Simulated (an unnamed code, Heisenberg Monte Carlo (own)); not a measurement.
## Two sublattices by hand: the ordering temperature of Ba2FeReO6

Given the couplings of Ba2FeReO6, at what temperature do the two kinds of site order in mean field, and which carries the larger order?

Main program and level: unnamed code; PBE with U = 4.5 eV on Fe d and U = 1.5 eV on Re d; plane-wave spin-polarised DFT, collinear, default PAW files, exchange couplings from one run's states.

In doubt: couplings from runs with rigid moments are approximate, which bears on exchange couplings and what follows from them.

## 1. The structure

It takes space group Fm-3m (No. 225, cubic). Conventional cell: a = 8.159 Å, b = 8.159 Å, c = 8.159 Å, α = 90.00°, β = 90.00°, γ = 90.00°. Nearest to Ba lie 12 O at 2.89 Å. Nearest to Fe lie 6 O at 2.10 Å. Nearest to Re lie 6 O at 1.98 Å. Nearest to O lie 1 Re at 1.98 Å and 1 Fe at 2.10 Å and 4 Ba at 2.89 Å. Farther neighbours and most contacts between anions are not listed.

## 2. Given

input.yaml reads:

```yaml
crystal:
  lattice:
    - [0.0, 4.0796711311, 4.0796711311]
    - [4.0796711311, 0.0, 4.0796711311]
    - [4.0796711311, 4.0796711311, 0.0]
  atoms:
    - { symbol: Ba, position: [0.25, 0.25, 0.25] }
    - { symbol: Ba, position: [0.75, 0.75, 0.75] }
    - { symbol: Fe, position: [0.0, 0.0, 0.0], spin: 3.5 }
    - { symbol: Re, position: [0.5, 0.5, 0.5], spin: -0.5 }
    - { symbol: O, position: [0.743139, 0.256861, 0.743139] }
    - { symbol: O, position: [0.256861, 0.743139, 0.256861] }
    - { symbol: O, position: [0.256861, 0.743139, 0.743139] }
    - { symbol: O, position: [0.256861, 0.256861, 0.743139] }
    - { symbol: O, position: [0.743139, 0.256861, 0.256861] }
    - { symbol: O, position: [0.743139, 0.743139, 0.256861] }
magnetization:
  spin_polarized: true
kpoints:
  mp_grid: { grid: [6, 6, 6] }
  band_path:
    path:
      - [0.0, 0.0, 0.0]
      - [0.5, 0.0, 0.5]
      - [0.625, 0.25, 0.625]
      - [0.375, 0.375, 0.75]
      - [0.0, 0.0, 0.0]
      - [0.5, 0.5, 0.5]
      - [0.5, 0.25, 0.75]
    npoints: 11
hamiltonian:
  xc: pbe
  hubbard:
    sites:
      - { species: Fe, l: d, u_eff: 4.5, starting_ns: occupation_matrices }
      - { species: Re, l: d, u_eff: 1.5, starting_ns: occupation_matrices }
scf:
  occupations: { method: fermi_dirac, width: 0.1 }
  lower_state_search: "off"
output:
  write_bands: true
  eigenstates:
    nscf_kmesh: { grid: [6, 6, 6] }
    top_band: c66
    exchange_couplings: { magnetic: [{ species: Fe }, { species: Re }], moments: rigid }
checkpoint:
  read: ground.run
```

Started as:

```
> dft run input.yaml --threads 4 --pin off --max-ram 15360MiB --backend cpu --events-out ev --progress --plain --runs-dir out
```

Numbers of over 12 decimals in the logs are rounded to 6 here.

Log:

```text
[...]
k-point 1 ↑: bands = [... 40 lower, 9.9680, 9.9907, 10.0915, 10.1290, 10.2248, 12.8629, 12.9892, 13.0128, ... 8 higher]
  k-point 2 ↑: bands = [... 40 lower, 9.6746, 9.7042, 9.8997, 10.5714, 10.7689, 12.7967, 12.9714, 13.0214, ... 8 higher]
  k-point 111 ↓: bands = [... 40 lower, 11.2310, 12.0343, 12.1756, 12.3318, 14.9778, 14.9977, 15.8963, 16.7256, ... 8 higher]
Occupation matrices written to <dir>
[key lines of the parts left out:]
SCF converged after 12 iterations
Magnetization: 3.0032 μB (45.0016 up, 41.9984 down)
Free energy (F): -30655.220705 eV
Fermi energy:    12.105482 eV
```

Wall time 1.9 min (4 threads of Arm Neoverse V1, shared host); peak memory 2.5 GiB.

This run about the ferrimagnetic state, at rigid moments, gave the couplings below, with E = −Σ J_ij e_i·e_j over ordered pairs of unit vectors. The magnetic atoms fall into two kinds: Fe(A) (Fe3) and Re(B) (Re4). For one atom of each kind the table lists the shells whose term z × |J| reaches 10 % of the larger total from either end (a cut chosen so that the result stays within 4 % of the full sum); s is +1 for parallel and −1 for opposed moments in this state.

| from | to | distance (Å) | z | s | J (meV) | z s J (meV) |
| --- | --- | --- | --- | --- | --- | --- |
| Fe(A) | Fe(A) | 5.77 | 4 | +1 | -1.19 | -4.76 |
| Fe(A) | Fe(A) | 8.16 | 4 | +1 | -0.973 | -3.89 |
| Fe(A) | Re(B) | 4.08 | 4 | -1 | -4.07 | 16.3 |
| Fe(A) | Re(B) | 4.08 | 2 | -1 | -5.98 | 12.0 |
| Re(B) | Fe(A) | 4.08 | 4 | -1 | -4.07 | 16.3 |
| Re(B) | Fe(A) | 4.08 | 2 | -1 | -5.98 | 12.0 |
| Re(B) | Re(B) | 5.77 | 8 | +1 | 1.12 | 8.96 |

## 3. The molecular fields

Let m_A and m_B be the thermal means along each atom's own direction. Each pair counts twice, so an atom of kind a feels h_a = 2 Σ_b M_ab m_b, with M_ab the sum of z s J from a to the atoms of kind b. For classical unit spins m_a ≈ h_a/(3 k_BT) near the transition, so order sets in where k_BT = (2/3) λ, with λ the largest eigenvalue of M.

| M (meV) | to Fe(A) | to Re(B) |
| --- | --- | --- |
| from Fe(A) | -8.652 | 28.24 |
| from Re(B) | 28.24 | 8.96 |

λ = (M_AA + M_BB)/2 + √[((M_AA − M_BB)/2)² + M_AB M_BA] = 0.1540 + √[(-8.806)² + 797.5] = 29.7 meV, so T = 2 × 29.74 / (3 × 0.08617) = 230 K. The program, with all shells, gives 238 K.

## 4. Summary of results

```
largest eigenvalue of M               : 29.7 meV
mean-field temperature by hand        : 230 K
mean-field temperature of the program : 238 K
```

What this shows: The 2 × 2 matrix gives a mean-field temperature of 230 K, 3.4 % from the program's value. The eigenvector has m_B/m_A = 1.4: just below the transition Re(B) carries the larger order. With fluctuations the other estimates are 148 K by Tyablikov, 160 K by Monte Carlo (own code), smoothed heat-capacity peak and 177 K by its susceptibility peak.

Caveats: On simple test lattices, Monte Carlo cells of this size put the heat-capacity peak about 5 % under the transition. This exercise is set only for crystals whose listed pairs give the program's mean-field value within 4 %, so that agreement is no test of the method. Temperatures are for classical spins of fixed length. Couplings at rigid moments can miss size and sign. Moments collapsed or turned in other starts, so a Heisenberg model is a rough guide here. The cell is a computed entry of a database, at its computed volume; whether it is the phase that this substance takes at low temperature was not checked, so the results belong to this structure alone. The self-consistent state leaves out spin–orbit coupling, though moments sit on 4d or 5d atoms. The program's own search for lower states was off in the run that this rests on. This state has no gap, for one spin at least. Whether the real crystal is a metal was not checked: correlation or a distortion that this level or cell lacks can open a gap in such compounds, and a U can create order in a metal.

[Logs and program files are shortened in this print: banners, set-up blocks, solver, clock and traceback lines can be left out without a mark of their own.]

[Logs are printed without paths, hosts, clocks, repeated set-up lines and the standing remarks that a program may print on its own settings, such as how far it seeks lower states.]

[Hosts, paths, dates, database ids (printed as entryN), source tags and the programs' standing remarks are cut or masked in the printed files.]

[Where a cell is said to come from a database of computed structures, the database is the Materials Project.]
